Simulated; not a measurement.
## Where Mg_Cs puts its levels in the gap of CsBr (Pm-3m)

Aim: at which Fermi levels does Mg_Cs in CsBr (Pm-3m) change its charge? The model is a cell of 64 host atoms with 1 Cs taken out and 1 Mg put in.

Main program and level: unnamed code; place-levels on PBE runs: charge-transition levels and formation energies with image-charge correction and potential alignment at the atomic sites.

## Step 1: Set-up

The cell holds 64 atoms: 31 Cs, 32 Br and 1 Mg. Its edges and angles: a = 15.195 Å, b = 15.195 Å, c = 15.195 Å, α = 109.5°, β = 109.5°, γ = 109.5°. It derives from CsBr (space group Pm-3m). Nearest the centre at fractional (0.500, 0.500, 0.500): Mg57 at 0.00 Å, Br8 at 3.80 Å, Br31 at 3.80 Å, Br62 at 3.80 Å, Br46 at 3.80 Å, Br64 at 3.80 Å, Br63 at 3.80 Å, Br61 at 3.80 Å.

As a file:

```xyz
64
Lattice="-8.7729 8.7729 8.7729 8.7729 -8.7729 8.7729 8.7729 8.7729 -8.7729" Properties=species:S:1:pos:R:3 pbc="T T T"
Cs    0.0000    0.0000    0.0000
Cs    4.3865    0.0000    0.0000
Cs    0.0000    4.3865    0.0000
Cs    0.0000    0.0000    4.3865
Br    2.1932    2.1932   -2.1932
Br    2.1932   -2.1932    2.1932
Br   -2.1932    2.1932    2.1932
Br    2.1932    2.1932    2.1932
Cs    4.3865    4.3865   -4.3865
Cs    8.7729    4.3865   -4.3865
Cs    4.3865    8.7729   -4.3865
Cs    4.3865    4.3865    0.0000
Br    6.5797    6.5797   -6.5797
Br    6.5797    2.1932   -2.1932
Br    2.1932    6.5797   -2.1932
Br    6.5797    6.5797   -2.1932
Cs    4.3865   -4.3865    4.3865
Cs    8.7729   -4.3865    4.3865
Cs    4.3865    0.0000    4.3865
Cs    4.3865   -4.3865    8.7729
Br    6.5797   -2.1932    2.1932
Br    6.5797   -6.5797    6.5797
Br    2.1932   -2.1932    6.5797
Br    6.5797   -2.1932    6.5797
Cs    8.7729    0.0000    0.0000
Cs   13.1594    0.0000    0.0000
Cs    8.7729    4.3865    0.0000
Cs    8.7729    0.0000    4.3865
Br   10.9662    2.1932   -2.1932
Br   10.9662   -2.1932    2.1932
Br    6.5797    2.1932    2.1932
Br   10.9662    2.1932    2.1932
Cs   -4.3865    4.3865    4.3865
Cs    0.0000    4.3865    4.3865
Cs   -4.3865    8.7729    4.3865
Cs   -4.3865    4.3865    8.7729
Br   -2.1932    6.5797    2.1932
Br   -2.1932    2.1932    6.5797
Br   -6.5797    6.5797    6.5797
Br   -2.1932    6.5797    6.5797
Cs    0.0000    8.7729    0.0000
Cs    4.3865    8.7729    0.0000
Cs    0.0000   13.1594    0.0000
Cs    0.0000    8.7729    4.3865
Br    2.1932   10.9662   -2.1932
Br    2.1932    6.5797    2.1932
Br   -2.1932   10.9662    2.1932
Br    2.1932   10.9662    2.1932
Cs    0.0000    0.0000    8.7729
Cs    4.3865    0.0000    8.7729
Cs    0.0000    4.3865    8.7729
Cs    0.0000    0.0000   13.1594
Br    2.1932    2.1932    6.5797
Br    2.1932   -2.1932   10.9662
Br   -2.1932    2.1932   10.9662
Br    2.1932    2.1932   10.9662
Mg    4.3865    4.3865    4.3865
Cs    8.7729    4.3865    4.3865
Cs    4.3865    8.7729    4.3865
Cs    4.3865    4.3865    8.7729
Br    6.5797    6.5797    2.1932
Br    6.5797    2.1932    6.5797
Br    2.1932    6.5797    6.5797
Br    6.5797    6.5797    6.5797
```

The host's dielectric constants go in as inputs: 2.98 for the electrons alone, 12.14 with the ions, from a response run on this crystal (DFPT, PBEsol) at that run's own cell.

The cell's shortest repeat is 15.2 Å.

## Step 2: The runs of each charge state

Levels follow from differences of total energies between charge states.

The cell holds 1 electron fewer than the neutral one, with a uniform background that keeps it neutral on the whole.

One of the inputs; charge, spin and start change from state to state.

qp1.ideal/input.yaml reads:

```yaml
crystal:
  lattice:
    - [-4.38646812, 4.38646812, 4.38646812]
    - [4.38646812, -4.38646812, 4.38646812]
    - [4.38646812, 4.38646812, -4.38646812]
  atoms:
    - { symbol: Cs, position: [0.0, 0.0, 0.0] }
    - { symbol: Cs, position: [0.0, 0.5, 0.5] }
    - { symbol: Cs, position: [0.5, 0.0, 0.5] }
    - { symbol: Cs, position: [0.5, 0.5, 0.0] }
    - { symbol: Br, position: [0.0, 0.0, 0.5] }
    - { symbol: Br, position: [0.0, 0.5, 0.0] }
    - { symbol: Br, position: [0.5, 0.0, 0.0] }
    - { symbol: Br, position: [0.5, 0.5, 0.5] }
  supercell: [2, 2, 2]
  defects: [{ substitution: { at: 56, symbol: Mg } }]
total_charge: 1
basis:
  ecutwfc: 420
  xc_grid: 2
hamiltonian:
  xc: pbe
kpoints:
  mp_grid: { grid: [1, 1, 1] }
scf:
  occupations: { method: fermi_dirac, width: 0.01 }
  max_iter: 100
output:
  forces: true
  charged_corrections:
    epsilon: 2.98
    static_epsilon: 12.14
    defect_position: [0.5, 0.5, 0.5]
  eigenvalues: true
checkpoint:
  write: "../qp1.ideal.run"
  compress: false
  write_wavefunctions: false
  write_every: 100000
```

On the command line:

```bash
dft run input.yaml --threads 4 --pin off --max-ram 15073MiB --backend cpu --events-out ev --progress --plain --runs-dir out
```

The energy is taken again at a 2×2×2 shifted mesh, on the structure that the input names.

The run of this state that the levels use, under PBE:

qp1.mesh/input.yaml reads:

```yaml
crystal:
  checkpoint: "../qp1.relax.run"
  host: checkpoint
total_charge: 1
basis:
  ecutwfc: 420
  xc_grid: 2
hamiltonian:
  xc: pbe
kpoints:
  mp_grid: { grid: [2, 2, 2], shift: [0.5, 0.5, 0.5] }
scf:
  occupations: { method: fixed }
  max_iter: 100
output:
  forces: true
  charged_corrections:
    epsilon: 2.98
    static_epsilon: 12.14
    defect_position: [0.5, 0.5, 0.5]
  eigenvalues: true
checkpoint:
  read: "../qp1.relax.run"
  write: "../qp1.mesh.run"
  compress: false
  write_wavefunctions: false
  write_every: 100000
```

First single points under PBE at the zone centre alone; times on 4 threads of Arm Neoverse V1, shared host:

```tsv
charge	moment (μB)	occupations	outcome	time
0	1	fermi-dirac	converged	73 s
+1	0	fermi-dirac	converged	31 s
```

Relaxations under PBE at the zone centre alone; times on 4 threads of Arm Neoverse V1, shared host:

```tsv
charge	moment (μB)	occupations	outcome	steps	largest displacement against the far atoms (Å)	time
0	1	fixed	converged	15	1.17	8.5 min
+1	0	fixed	converged	17	1.67	4.4 min
```

Single points under PBE at a 2×2×2 shifted mesh; times on 4 threads of Arm Neoverse V1, shared host:

```tsv
charge	moment (μB)	occupations	outcome	time
0	1	fixed	converged	10 min
+1	0	fixed	converged	4.5 min
```

Distances (Å) from Mg57 to the nearest atoms after relaxation with PBE:

```tsv
charge	moment (μB)	1.	2.	3.	4.	5.	6.
0	1	Br 2.70	Br 2.74	Br 2.74	Cs 3.91	Br 4.06	Cs 4.16
+1	0	Br 2.52	Br 2.52	Br 2.52	Br 2.53	Cs 4.04	Cs 4.04
```

## Step 3: place-levels, PBE, the zone centre alone

levels.ideal.yaml reads:

```yaml
host:
  run: host.ideal.run
states: [q0_M1.ideal.run, qp1.ideal.run]
chemical_potentials:
  Cs:
    energy: -5670.765949
    dataset: <sha256 of the dataset>
  Mg:
    energy: -1923.805022
    dataset: "<sha256 of the dataset>"
```

On the command line:

```bash
dft place-levels levels.ideal.yaml -- --threads 4 --pin off --max-ram 15073MiB
```

Numbers of over 12 decimals in the logs are rounded to 6 here.

The program printed:

```text
(+1/0) 0.453 eV above the valence edge, 3.801 eV under the conduction edge; its two readings part by 0.012 eV
formation energy of charge +1: +2.912 eV with the Fermi level at the valence edge
formation energy of charge 0: +3.365 eV with the Fermi level at the valence edge
  edges by pbe, gap 4.254 eV; the host is sampled to repeats of 15.20 Å
[... the lines on each state left out ...]
```

It took 0.1 s on 4 threads of Arm Neoverse V1, shared host.

Under PBE the gap is 4.25 eV, (+1/0) 0.45 eV.

## Step 4: Placing the levels, PBE, the zone centre alone

levels.relax.yaml is levels.ideal.yaml with these lines changed:

```diff
-  run: host.ideal.run
-states: [q0_M1.ideal.run, qp1.ideal.run]
+  run: host.relax.run
+states: [q0_M1.relax.run, qp1.relax.run]
```

On the command line:

```bash
dft place-levels levels.relax.yaml -- --threads 4 --pin off --max-ram 15073MiB
```

The program printed:

```text
(+1/0) 3.581 eV above the valence edge, 0.673 eV under the conduction edge
formation energy of charge +1: -0.874 eV with the Fermi level at the valence edge
formation energy of charge 0: +2.707 eV with the Fermi level at the valence edge
  edges by pbe, gap 4.254 eV; the host is sampled to repeats of 15.20 Å
[... the lines on each state left out ...]
```

The job ended after 0.1 s (4 threads of Arm Neoverse V1, shared host).

Under PBE the gap is 4.25 eV, (+1/0) 3.58 eV.

## Step 5: Levels against the band edges, PBE, one point at (¼, ¼, ¼)

The energy is taken again at one point at (¼, ¼, ¼), on the same structure.

qp1.quarter/input.yaml reads:

```yaml
crystal:
  checkpoint: "../qp1.relax.run"
  host: checkpoint
total_charge: 1
basis:
  ecutwfc: 420
  xc_grid: 2
hamiltonian:
  xc: pbe
kpoints:
  mp_grid: { grid: [1, 1, 1], shift: [0.25, 0.25, 0.25] }
scf:
  occupations: { method: fixed }
  max_iter: 100
output:
  forces: true
  charged_corrections:
    epsilon: 2.98
    static_epsilon: 12.14
    defect_position: [0.5, 0.5, 0.5]
  eigenvalues: true
  eigenstates: { localisation: true }
  populations: true
checkpoint:
  read: "../qp1.relax.run"
  write: "../qp1.quarter.run"
  compress: false
  write_wavefunctions: false
  write_every: 100000
```

Run time: 77 s. Hardware: 4 threads; peak memory 4.4 GiB.

levels.quarter.yaml is levels.relax.yaml with these lines changed:

```diff
-  run: host.relax.run
-states: [q0_M1.relax.run, qp1.relax.run]
+  run: host.quarter.run
+states: [q0_M1.quarter.run, qp1.quarter.run]
+geometry_from:
+  q0_M1.quarter.run: q0_M1.relax.run
+  qp1.quarter.run: qp1.relax.run
```

On the command line:

```bash
dft place-levels levels.quarter.yaml -- --threads 4 --pin off --max-ram 15073MiB
```

The program printed:

```text
(+1/0) 3.603 eV above the valence edge, 0.660 eV under the conduction edge
formation energy of charge +1: -0.789 eV with the Fermi level at the valence edge
formation energy of charge 0: +2.814 eV with the Fermi level at the valence edge
  edges by pbe, gap 4.263 eV; the host is sampled to repeats of 24.81 Å
[... the lines on each state left out ...]
```

Elapsed: 0.16 s, on 4 threads of Arm Neoverse V1, shared host.

Under PBE the gap is 4.26 eV, (+1/0) 3.60 eV; the stage before (PBE, at other k-points) gave a gap of 4.25 eV and levels within 0.02 eV of these.

## Step 6: place-levels, PBE, a 2×2×2 shifted mesh

A charged cell interacts with its images and the background, and its potential has another zero than the host's. place-levels removes the first by a point-charge model, screened by the static dielectric constant since the ions have relaxed around the charge, and the second by comparing potentials at atoms far from the defect.

The host is a run of the defect-free crystal in the same cutoffs, grids and k-points, so that basis and sampling errors cancel in part in the differences. The host is run in a cell of 8 atoms on a matching mesh. Its band edges are searched through the zone by a band path, so the gap is smaller than, or equal to, that on the mesh. Chemical potentials are energies per atom of Cs (bcc) and Mg (hcp), run with the same functional and cutoff.

levels.mesh.yaml reads:

```yaml
host:
  run: host.mesh.run
states: [q0_M1.mesh.run, qp1.mesh.run]
geometry_from:
  q0_M1.mesh.run: q0_M1.relax.run
  qp1.mesh.run: qp1.relax.run
chemical_potentials:
  Cs:
    energy: -5670.765949
    dataset: <sha256 of the dataset>
  Mg:
    energy: -1923.805022
    dataset: "<sha256 of the dataset>"
```

On the command line:

```bash
dft place-levels levels.mesh.yaml -- --threads 4 --pin off --max-ram 15073MiB
```

The program printed:

```text
(+1/0) 3.602 eV above the valence edge, 0.660 eV under the conduction edge
formation energy of charge +1: -0.795 eV with the Fermi level at the valence edge
formation energy of charge 0: +2.807 eV with the Fermi level at the valence edge
  edges by pbe, gap 4.262 eV; the host is sampled to repeats of 35.09 Å
  the defect's cells are sampled to repeats of 35.09 Å, like sampling
  charge +1: -266895.8319 eV with its correction of +0.030 eV, at epsilon 12.14, aligned at sites: -0.0926 eV, mean over 13 atomic sites at or beyond 7.60 Å from the defect at [0.5000, 0.5000, 0.5000], with +0.000000 for the charge's moments and without [...]
  charge 0: +0.000 eV for its dipole among its images, +0.000 omitted
  of states[1] (qp1.mesh.run): how wide its charge is, is not read beside other atoms or cores, and a band state would take no correction. [...]
```

It took 0.16 s on 4 threads.

Under PBE the gap is 4.26 eV, (+1/0) 3.60 eV; the stage before (PBE, at other k-points) gave a gap of 4.26 eV and levels within 0.00 eV of these.

Levels between the charges placed, in eV above the valence top:

```tsv
	gap (eV)	(+1/0)
PBE	4.26	3.60
```

Corrections by state:

```tsv
charge	moment (μB)	image terms and alignment (eV)	band filling (eV)	ε used	over the lowest of its charge, as the program ranks them, band filling apart (eV)
+1	0.0	0.030	-	12.14	0.000
0	1.0	0.000	-	-	0.000
```

From the program's caveats on the states, each cut to its opening words:

- charge +1: how wide its charge is, is not read beside other atoms or cores, and a band state would take no correction
- charge +1: its alignment with the host at atomic sites is doubtful: the mean over the far sites moves by +0.0761 eV from their farther parts to their nearer, more than [...]

The host's formation energy from the elements is -1.768 eV per atom; it sets how far the chemical potentials can move.

Limit set by the element alone; other compounds of these elements are not counted. Chemical potentials from the elements' reference states: Br 0.00 eV, Cs -3.54 eV, Mg 0.00 eV. Formation energy by charge state (Br-rich; gap 4.26 eV):

```tsv
charge	at valence top (eV)	at conduction bottom (eV)	correction included (eV)
+1	-4.33	-0.07	0.03
0	-0.73	-0.73	0.00
```

```tsv
Fermi level (eV)	lowest formation energy (eV)
0.00	-4.33
0.39	-3.94
0.77	-3.56
1.16	-3.17
1.55	-2.78
1.94	-2.39
2.33	-2.00
2.71	-1.62
3.10	-1.23
3.49	-0.84
3.87	-0.73
4.26	-0.73
```

Limit set by the element alone; other compounds of these elements are not counted. Chemical potentials from the elements' reference states: Cs 0.00 eV, Br -3.54 eV, Mg 0.00 eV. Formation energy by charge state (Cs-rich; gap 4.26 eV):

```tsv
charge	at valence top (eV)	at conduction bottom (eV)	correction included (eV)
+1	-0.79	3.47	0.03
0	2.81	2.81	0.00
```

(Fermi level (eV), lowest formation energy (eV)): (0.00, -0.79), (0.39, -0.41), (0.77, -0.02), (1.16, 0.37), (1.55, 0.75), (1.94, 1.14), (2.33, 1.53), (2.71, 1.92), (3.10, 2.31), (3.49, 2.69), (3.87, 2.81), (4.26, 2.81)

## Step 7: Cost and result

Levels between neighbouring charges, in eV above each run's own valence top:

```tsv
	gap (eV)	(+1/0)	CPU time a state at this stage (restarts are quicker than cold starts)
PBE on ideal sites, zone centre alone	4.25	0.45	3.3 min
PBE, zone centre alone (relaxations)	4.25	3.58	25 min
PBE, (¼, ¼, ¼)	4.26	3.60	8.9 min
PBE, 2×2×2 shifted mesh	4.26	3.60	29 min
```

## Step 8: Summary of results

```yaml
gap_of_the_host: 4.26 eV (PBE)
level_plus_1_over_0: 3.60 eV above the valence top
lowest_of_the_charges_placed_just_above_the_valence_top_0p02_ev: +1
lowest_of_the_charges_placed_just_below_the_conduction_bottom_0p02_ev: 0
lowest_formation_energy_at_mid_gap_of_the_charges_run_br_rich: -2.20 eV
lowest_formation_energy_at_mid_gap_of_the_charges_run_cs_rich: 1.34 eV
```

**Reading.** Of the charges placed (0 and +1), the lowest changes at 3.60 eV (+1/0) above the valence top, in a gap of 4.26 eV. Charges above +1 and below 0 were not placed, so these runs say nothing of levels that involve them. States placed: +1 at 0 μB; 0 at 1 μB. Other spin states or structures, where not listed, weren't placed. At charge 0 and +1 the atom put in ends up to 1.7 Å from its starting place, so the name tells the start alone and the levels can join different sites. Mg is taken at its element; compounds, which aren't counted here, bound the chemical potentials and would shift these formation energies. The lowest formation energy (Br-rich) is negative across the gap, so the defect would form by itself: these chemical potentials lie beyond what competing compounds allow, or the host is unstable against it. Under PBE, relaxing the atoms moves (+1/0) by 3.13 eV from the ideal sites, at the same k-points; the correction is screened differently in the two, so this shift holds that change as well. The program doubts the alignment of potentials for at least one state, a sign that the cell is small. What this leaves open: PBE makes the gap too small and tends to spread out bound carriers; spin–orbit coupling, which can matter with heavy atoms, is left out.

[Logs are printed without paths, hosts, clocks, repeated set-up lines and the standing remarks that a program may print on its own settings, such as how far it seeks lower states.]

[Hosts, paths, dates, database ids (printed as entryN), source tags and the programs' standing remarks are cut or masked in the printed files.]

[Where a table of states has a column of steps, it counts the stored structures, which are thinned; the runs took as many ionic steps or more.]

[A defect's name tells the site on which it was built; relaxed atoms can leave that site.]

[For some hosts the program warned that the k-mesh of the response run may be too coarse for force constants and the static dielectric constant; such warnings are not shown here.]
